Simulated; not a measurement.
## How many bands does the GW gap of CdPS3 (C2/m) need?

How do accuracy and time trade against each other in G0W0 on CdPS3 (C2/m)?

Program: an electronic-structure code. Level of theory: G0W0 on LDA, plane waves, PAW; PAW set soft_1. Results are calculated unless marked as measured.

### Step 1. Set-up

Symmetry: C2/m, No. 12, monoclinic system. Conventional cell: a = 6.112 Å, b = 10.588 Å, c = 6.714 Å, α = 90.00°, β = 107.34°, γ = 90.00°. Nearest to Cd lie 6 S at 2.67 to 2.68 Å. P has 3 S at 2.03 Å and 1 P at 2.23 Å nearest. Nearest to S lie 1 P at 2.03 Å and 2 Cd at 2.67 to 2.68 Å. S has 1 P at 2.03 Å and 2 Cd at 2.67 Å nearest. Farther neighbours and most contacts between anions are not listed.

The structure was relaxed with LDA. The runs that relaxed it are not among those shown.

### Step 2. 142 empty bands, screening to 45 eV

Now the one-shot GW correction: screening in the RPA, then the self-energy of the levels asked for. This step takes PAW set soft_1 files.

Input file input.yaml:

```yaml
crystal:
  lattice:
    - [3.0560551965, -5.2941096503, -0.0068003025]
    - [3.0560551965, 5.2941096503, -0.0068003025]
    - [-1.9866538658, 0.0, 6.4138179339]
  atoms:
    - { symbol: Cd, position: [0.3322660722, 0.6677339278, 0.0] }
    - { symbol: Cd, position: [0.6677339278, 0.3322660722, 0.0] }
    - { symbol: P, position: [0.0566823479, 0.0566823479, 0.1739263278] }
    - { symbol: P, position: [0.9433176521, 0.9433176521, 0.8260736722] }
    - { symbol: S, position: [0.4036490254, 0.085201799, 0.2628025565] }
    - { symbol: S, position: [0.914798201, 0.5963509746, 0.7371974435] }
    - { symbol: S, position: [0.234917457, 0.234917457, 0.7408559568] }
    - { symbol: S, position: [0.765082543, 0.765082543, 0.2591440432] }
    - { symbol: S, position: [0.5963509746, 0.914798201, 0.7371974435] }
    - { symbol: S, position: [0.085201799, 0.4036490254, 0.2628025565] }
kpoints:
  mp_grid: { grid: [4, 4, 2] }
hamiltonian:
  xc: lda
  pseudopotentials: { kind: paw, paw: { folder: soft_1 }, xc_functional: pbe }
scf:
  occupations: { method: fixed }
gw:
  n_empty_bands: 142
  ecut_chi: 45
  qp_bands: [v3, c3]
  qp_kpoints: band_edges
  screening: { model: contour_deformation }
```

Run with:

```sh
dft run input.yaml --threads 24 --pin off --max-ram 82944MiB --backend cuda --events-out ev --progress --plain --runs-dir out --devices 1 --max-vram 78GiB
```

Numbers of over 12 decimals in the logs are rounded to 6 here.

The program printed:

```text
GPUs: using 1 of 1 available (devices: 1).
Engine: dft, aarch64-unknown-linux-gnu
Pseudopotentials: kind: paw
Pseudopotential: Cd, paw, valence charge 20, recommended cutoff 420 eV (normal), soft_1/Cd.paw
Pseudopotential: P, paw, valence charge 5, recommended cutoff 420 eV (normal), soft_1/P.paw
Pseudopotential: S, paw, valence charge 6, recommended cutoff 420 eV (normal), soft_1/S.paw
Functional definition: SPW92
  exchange = slater_x
  correlation = pw_c
[...]
Crystal: 10 atoms, lattice volume = 207.396 Å³
Basis set: ecut = 420 eV, 4025 PW (Γ)
Bands: 53, of which v1, the nominal top of the filled ones, is band 43 counted from 1 (42 counted from 0)
Symmetry: 4 space group operations
Space group: C2/m (ITA 12), of the structure as read, at distance tolerance 5.9e-5 Å
k-points: 14 of 32
Non-local potential: Cd, projectors of the file, l = 0: 3, l = 1: 2, l = 2: 2, l = 3: 1
Non-local potential: P, projectors of the file, l = 0: 2, l = 1: 2, l = 2: 1
Non-local potential: S, projectors of the file, l = 0: 2, l = 1: 2, l = 2: 1
PAW form: soft (Blöchl's): semilocal exchange-correlation on the pseudo side does not see the compensation charge
PAW frozen core: Cd, regenerated for the run's functional, and the local potential with it (the file was generated under x = pbe(κ = 0.804, μ = 0.219515), c = pbe(β = 0.066725))
PAW frozen core: P, regenerated for the run's functional, and the local potential with it (the file was generated under x = pbe(κ = 0.804, μ = 0.219515), c = pbe(β = 0.066725))
PAW frozen core: S, regenerated for the run's functional, and the local potential with it (the file was generated under x = pbe(κ = 0.804, μ = 0.219515), c = pbe(β = 0.066725))
PAW one-centre angular grid: Cd, 590 points (default); XC on 64 Gauss nodes
PAW one-centre angular grid: P, 110 points (default); XC on 64 Gauss nodes
PAW one-centre angular grid: S, 110 points (default); XC on 64 Gauss nodes
Initial density: superposition of atomic densities (chi_scale 0.1, normalization cell, long waves kept (reshape's long-wave potential 0.20 eV rms))
Initial wavefunctions: pseudopotential atomic-orbital guess
[...]
Functional: x = slater, c = lda
SCF iter   1: F=—  HF=-22911.362419 eV  |F-HF|=—  |Δ(HF+E_count)|=         —  Δρ=4.82e-2  dr2=7.33e0  ethr=3.10e-3  ⟨swp⟩=6.1  Hψ=3324  notcnv=0  defer=106
preconditioner: auto → Resta (q_TF=auto, 2.356 Å⁻¹)  ε∞=4.7  [insulator: Δε(μ)=1.701 eV  Ē_g=11.155 eV  n_scr=42 (ndim 8)  ℏωp=21.6 eV  f_vac=0.014  ε∞_Penn≈4.7]
SCF iter   2: F=—  HF=-22909.427517 eV  |F-HF|=—  |Δ(HF+E_count)|=    1.93e0  Δρ=2.05e-2  dr2=1.05e0  ethr=3.10e-3  ⟨swp⟩=3.0  Hψ=1734  notcnv=0  defer=98
SCF iter   3: F=—  HF=-22909.126684 eV  |F-HF|=—  |Δ(HF+E_count)|=   3.01e-1  Δρ=6.59e-3  dr2=9.59e-2  ethr=1.22e-3  ⟨swp⟩=3.0  Hψ=945  notcnv=0  defer=112
SCF iter   4: F=—  HF=-22909.104666 eV  |F-HF|=—  |Δ(HF+E_count)|=   2.20e-2  Δρ=1.53e-3  dr2=4.99e-3  ethr=1.11e-4  ⟨swp⟩=3.0  Hψ=1331  notcnv=0  defer=104
SCF iter   5: F=—  HF=-22909.104703 eV  |F-HF|=—  |Δ(HF+E_count)|=   3.64e-5  Δρ=4.16e-4  dr2=5.67e-4  ethr=5.81e-6  ⟨swp⟩=2.9  Hψ=1514  notcnv=0  defer=112
SCF iter   6: F=—  HF=-22909.104718 eV  |F-HF|=—  |Δ(HF+E_count)|=   1.50e-5  Δρ=1.41e-4  dr2=6.40e-5  ethr=6.59e-7  ⟨swp⟩=2.6  Hψ=1259  notcnv=0  defer=109
SCF iter   7: F=—  HF=-22909.104732 eV  |F-HF|=—  |Δ(HF+E_count)|=   1.47e-5  Δρ=3.23e-5  dr2=3.32e-6  ethr=7.44e-8  ⟨swp⟩=2.0  Hψ=990  notcnv=0  defer=102
SCF iter   8: F=—  HF=-22909.104734 eV  |F-HF|=—  |Δ(HF+E_count)|=   1.67e-6  Δρ=9.21e-6  dr2=2.19e-7  ethr=3.86e-9  ⟨swp⟩=2.3  Hψ=1204  notcnv=0  defer=102
SCF iter   9: F=-22909.104734 eV  HF=-22909.104734 eV  |F-HF|=4.22e-9  |Δ(HF+E_count)|=   1.25e-7  Δρ=2.10e-6  dr2=1.42e-8  ethr=1.16e-10  ⟨swp⟩=15.4  Hψ=3566  notcnv=0
SCF 1 converged in 9 iterations: F = -22909.104734 eV  dr2 = 1.42e-8
  greatest PAW one-centre occupation: 1.001 electrons in one spin orbital (limit 2), on the Cd atom at site 1 (counted from 0), in its partial waves of l = 0
[...]
NSCF: frozen V_eff on 14 k-points
[...]
SCF converged after 9 iterations
[...]
4    44      9.4354    -9.3441    -3.6911   -14.2982  0.7957    10.7193    10.6983  root
     4    45      9.5566    -9.7695    -3.8354   -14.8092  0.7793    10.7843    10.7610  root
     4    46      9.9252    -9.0966    -3.7431   -13.9753  0.7816    11.0814    11.0607  root
     5    41      5.6646   -18.4603     2.6763   -15.7119  0.7588     5.5924     5.5925  root
     5    42      6.4354   -19.3989     2.4443   -16.9582  0.7679     6.4390     6.4390  root
     5    43      6.5003   -19.4422     2.5952   -16.8208  0.7656     6.4742     6.4742  root
     5    44      9.1266    -9.2188    -3.4808   -13.9023  0.7994    10.3464    10.3294  root
     5    45      9.4579    -8.1297    -3.6813   -12.8361  0.7911    10.4972    10.4831  root
     5    46      9.8611    -9.6938    -3.9270   -14.8087  0.7747    11.0744    11.0489  root
     6    41      5.6746   -18.4607     2.5593   -15.8723  0.7598     5.6455     5.6455  root
     6    42      5.9091   -19.0706     2.5936   -16.4320  0.7633     5.8642     5.8642  root
     6    43      6.3605   -19.1174     2.6214   -16.4441  0.7641     6.3086     6.3086  root
     6    44      9.2031    -8.9755    -3.8078   -13.9191  0.7858    10.3576    10.3388  root
     6    45      9.4888    -9.3861    -3.7717   -14.3275  0.7866    10.6786    10.6584  root
     6    46      9.7055    -9.5222    -3.7476   -14.5679  0.7901    11.0281    11.0036  root
     7    41      6.1032   -18.5402     2.3827   -16.1565  0.7668     6.1022     6.1022  root
     7    42      6.2298   -19.5083     2.5635   -16.9240  0.7652     6.2091     6.2091  root
     7    43      6.4877   -19.3139     2.5759   -16.7081  0.7657     6.4578     6.4578  root
     7    44      9.2617    -9.0040    -3.5705   -13.7672  0.7961    10.4723    10.4544  root
     7    45      9.3936    -9.2181    -3.8381   -14.2224  0.7865    10.5800    10.5597  root
     7    46      9.6049    -9.3339    -3.8427   -14.3594  0.7802    10.8101    10.7877  root
     8    41      5.8472   -18.6816     2.5512   -16.0875  0.7627     5.8043     5.8043  root
     8    42      6.1703   -19.0940     2.5329   -16.5394  0.7644     6.1487     6.1487  root
     8    43      6.4568   -19.3404     2.5949   -16.7076  0.7652     6.4188     6.4189  root
[...]
12    45      9.5447    -8.7085    -3.5988   -13.3380  0.7891    10.5899    10.5754  root
    12    46      9.8260    -9.4390    -3.8890   -14.4953  0.7778    11.0171    10.9933  root
    13    41      5.7761   -18.4961     2.6625   -15.7711  0.7595     5.7135     5.7136  root
    13    42      6.1044   -18.6614     2.3561   -16.3097  0.7681     6.1088     6.1088  root
    13    43      6.2995   -19.2913     2.6796   -16.5480  0.7630     6.2357     6.2357  root
    13    44      9.5446    -9.6185    -3.7052   -14.6344  0.7945    10.8785    10.8553  root
    13    45      9.6633    -9.7596    -3.8898   -14.8490  0.7769    10.8873    10.8630  root
    13    46     10.0227    -9.8442    -3.9759   -15.0249  0.7715    11.2553    11.2275  root
```

Wall time 5.4 s (1 × NVIDIA GB200 (shared by 2 runs) with 24 threads of Arm Neoverse V2, shared host); peak memory 1.3 GiB; 15 s of CPU time.

This step gave:

| Quantity | Value |
| --- | --- |
| bands summed | 185 |
| RPA ε∞ on this mesh (eigenvalues) | 5.016, 7.364, 7.370 |
| plane waves in the screening matrix | 147 |
| q-points in the mesh | 32 |
| G0W0 gap on the mesh | 2.983 eV |
| k of the valence top | -0.5, -0.5, 0 |
| k of the conduction bottom | 0, 0, 0 |
| starting gap on the mesh | 1.777 eV |
| Z at the valence top | 0.7668 |
| Z at the conduction bottom | 0.7977 |
| least direct G0W0 gap on the computed points | 3.466 eV |

The gap on the mesh goes from 1.78 eV to 2.98 eV, a correction of +1.21 eV. Between the two edge states, bare exchange in place of the xc potential would open the gap by 7.35 eV, and correlation takes back 6.14 eV.

### Step 3. 402 empty bands, screening to 90 eV

Bands and screening cutoff are moved together, since each hides the error of the other.

input.yaml: that of step 2 with these lines changed.

```diff
@@ -24,4 +24,4 @@
 gw:
-  n_empty_bands: 142
-  ecut_chi: 45
+  n_empty_bands: 402
+  ecut_chi: 90
   qp_bands: [v3, c3]
```

The program printed:

```text
GPUs: using 1 of 1 available (devices: 1).
[...]
Crystal: 10 atoms, lattice volume = 207.396 Å³
Basis set: ecut = 420 eV, 4025 PW (Γ)
Bands: 53, of which v1, the nominal top of the filled ones, is band 43 counted from 1 (42 counted from 0)
Symmetry: 4 space group operations
[...]
k-points: 14 of 32
[...]
SCF iter   1: F=—  HF=-22911.362419 eV  |F-HF|=—  |Δ(HF+E_count)|=         —  Δρ=4.82e-2  dr2=7.33e0  ethr=3.10e-3  ⟨swp⟩=6.1  Hψ=3324  notcnv=0  defer=106
[...]
SCF iter   9: F=-22909.104734 eV  HF=-22909.104734 eV  |F-HF|=4.22e-9  |Δ(HF+E_count)|=   1.25e-7  Δρ=2.10e-6  dr2=1.42e-8  ethr=1.16e-10  ⟨swp⟩=15.4  Hψ=3566  notcnv=0
SCF 1 converged in 9 iterations: F = -22909.104734 eV  dr2 = 1.42e-8
[...]
NSCF: frozen V_eff on 14 k-points
[...]
SCF converged after 9 iterations
[...]
4    44      9.4354    -9.3441    -4.1270   -14.2982  0.7899    10.2706    10.2625  root
     4    45      9.5566    -9.7695    -4.1796   -14.8092  0.7714    10.4276    10.4167  root
     4    46      9.9252    -9.0966    -4.1316   -13.9753  0.7749    10.6804    10.6723  root
     5    41      5.6646   -18.4603     2.3294   -15.7119  0.7515     5.2426     5.2456  root
     5    42      6.4354   -19.3989     2.0801   -16.9582  0.7594     6.0731     6.0747  root
     5    43      6.5003   -19.4422     2.2238   -16.8208  0.7573     6.1007     6.1028  root
     5    44      9.1266    -9.2188    -3.9108   -13.9023  0.7941     9.9057     9.8994  root
     5    45      9.4579    -8.1297    -4.0066   -12.8361  0.7852    10.1639    10.1578  root
[...]
13    43      6.2995   -19.2913     2.3209   -16.5480  0.7550     5.8744     5.8770  root
    13    44      9.5446    -9.6185    -4.1640   -14.6344  0.7885    10.4052    10.3964  root
    13    45      9.6633    -9.7596    -4.2347   -14.8490  0.7691    10.5294    10.5181  root
    13    46     10.0227    -9.8442    -4.3335   -15.0249  0.7640    10.8824    10.8699  root
```

Wall time 7.7 s (1 × NVIDIA GB200 (shared by 2 runs) with 24 threads); peak memory 2 GiB; 23 s of CPU time.

Numbers from this step:

```
bands summed                                 : 445
RPA ε∞ on this mesh (eigenvalues)            : 4.994, 7.297, 7.304
plane waves in the screening matrix          : 409
q-points in the mesh                         : 32
G0W0 gap on the mesh                         : 2.975 eV
k of the valence top                         : -0.5, -0.5, 0
k of the conduction bottom                   : 0, 0, 0
starting gap on the mesh                     : 1.777 eV
Z at the valence top                         : 0.7582
Z at the conduction bottom                   : 0.7906
least direct G0W0 gap on the computed points : 3.446 eV
```

Against the run with 4×4×2 mesh, 142 empty bands, screening to 45 eV, PAW set soft_1 files, the gap moves by −0.007 eV.

### Step 4. 865 empty bands, screening to 150 eV

input.yaml: that of step 3 with these lines changed.

```diff
@@ -24,4 +24,4 @@
 gw:
-  n_empty_bands: 402
-  ecut_chi: 90
+  n_empty_bands: 865
+  ecut_chi: 150.0
   qp_bands: [v3, c3]
```

The program printed:

```text
GPUs: using 1 of 1 available (devices: 1).
[...]
Crystal: 10 atoms, lattice volume = 207.396 Å³
Basis set: ecut = 420 eV, 4025 PW (Γ)
Bands: 53, of which v1, the nominal top of the filled ones, is band 43 counted from 1 (42 counted from 0)
Symmetry: 4 space group operations
[...]
k-points: 14 of 32
[...]
5    44      9.1266    -9.2188    -4.0957   -13.9023  0.7925     9.7180     9.7145  root
     5    45      9.4579    -8.1297    -4.1731   -12.8361  0.7836     9.9947     9.9912  root
[...]
13    43      6.2995   -19.2913     2.0906   -16.5480  0.7524     5.6402     5.6467  root
    13    44      9.5446    -9.6185    -4.3619   -14.6344  0.7867    10.2035    10.1986  root
    13    45      9.6633    -9.7596    -4.4400   -14.8490  0.7669    10.3190    10.3127  root
    13    46     10.0227    -9.8442    -4.5331   -15.0249  0.7618    10.6773    10.6703  root
[key lines of the parts left out:]
SCF converged after 9 iterations
```

Elapsed: 22 s, on 1 × NVIDIA GB200 (shared by 2 runs) with 24 threads; peak memory 3.6 GiB; 68 s of CPU time.

Numbers from this step:

- bands summed: 908
- RPA ε∞ on this mesh (eigenvalues): 4.986, 7.268, 7.275
- plane waves in the screening matrix: 849
- G0W0 gap on the mesh: 3.010 eV
- k of the valence top: -0.5, -0.5, 0
- k of the conduction bottom: 0, 0, 0
- starting gap on the mesh: 1.777 eV
- least direct G0W0 gap on the computed points: 3.475 eV

Against the run with 4×4×2 mesh, 402 empty bands, screening to 90 eV, PAW set soft_1 files, the gap moves by +0.03 eV.

### Step 5. Changing the k mesh: 2×2×2 mesh, 402 empty bands, screening to 90 eV, PAW set soft_1 files

Only the mesh changes. It samples the long-range screening, which converges on its own terms. Bands and cutoff differ from the step before, so it is read against an earlier run that matches them.

input.yaml: that of step 4 with these lines changed.

```diff
@@ -17,3 +17,3 @@
 kpoints:
-  mp_grid: { grid: [4, 4, 2] }
+  mp_grid: { grid: [2, 2, 2] }
 hamiltonian:
@@ -24,4 +24,4 @@
 gw:
-  n_empty_bands: 865
-  ecut_chi: 150.0
+  n_empty_bands: 402
+  ecut_chi: 90
   qp_bands: [v3, c3]
```

The program printed:

```text
GPUs: using 1 of 1 available (devices: 1).
[...]
Crystal: 10 atoms, lattice volume = 207.396 Å³
Basis set: ecut = 420 eV, 4025 PW (Γ)
Bands: 53, of which v1, the nominal top of the filled ones, is band 43 counted from 1 (42 counted from 0)
Symmetry: 4 space group operations
[...]
k-points: 6 of 8
[...]
1    42      6.2592   -19.5713     2.3239   -16.8811  0.7540     5.8909     5.8929  root
[...]
5    43      6.3146   -19.4705     2.5000   -16.5443  0.7508     5.8854     5.8884  root
     5    44      9.5443    -9.4082    -4.3800   -14.6307  0.7815    10.3972    10.3868  root
     5    45      9.6699    -9.6979    -4.3287   -14.8552  0.7653    10.5099    10.4984  root
     5    46     10.0301    -9.7907    -4.4099   -15.0251  0.7610    10.8668    10.8546  root
[key lines of the parts left out:]
SCF converged after 9 iterations
Free energy (F): -22908.940130 eV
Fermi energy:    6.676859 eV
```

The job ended after 3.4 s (1 × NVIDIA GB200 (shared by 2 runs) with 24 threads; peak memory 1.5 GiB).

Numbers from this step:

| Quantity | Value |
| --- | --- |
| bands summed | 445 |
| RPA ε∞ on this mesh (eigenvalues) | 5.395, 8.600, 8.637 |
| plane waves in the screening matrix | 409 |
| G0W0 gap on the mesh | 2.957 eV |
| k of the valence top | -0.5, -0.5, 0 |
| k of the conduction bottom | 0, 0, 0 |
| starting gap on the mesh | 1.763 eV |
| least direct G0W0 gap on the computed points | 3.428 eV |

Against the run with 4×4×2 mesh, 402 empty bands, screening to 90 eV, PAW set soft_1 files, the gap moves by −0.018 eV.

(Continued in part 2 of 2.)

[Paths, hosts, dates, memory and timing lines, banners, echoed tables and standing remarks are left out of the program output.]

[Logs are printed without paths, hosts, clocks, repeated set-up lines and the standing remarks that a program may print on its own settings, such as how far it seeks lower states.]

[Runs of the session that timed out or met a known fault of the program may be left out.]

[Cells called generated may have been cut or substituted from an entry of the Crystallography Open Database or the Materials Project.]

[Hosts, paths, dates, database ids (printed as entryN), source tags and the programs' standing remarks are cut or masked in the printed files.]
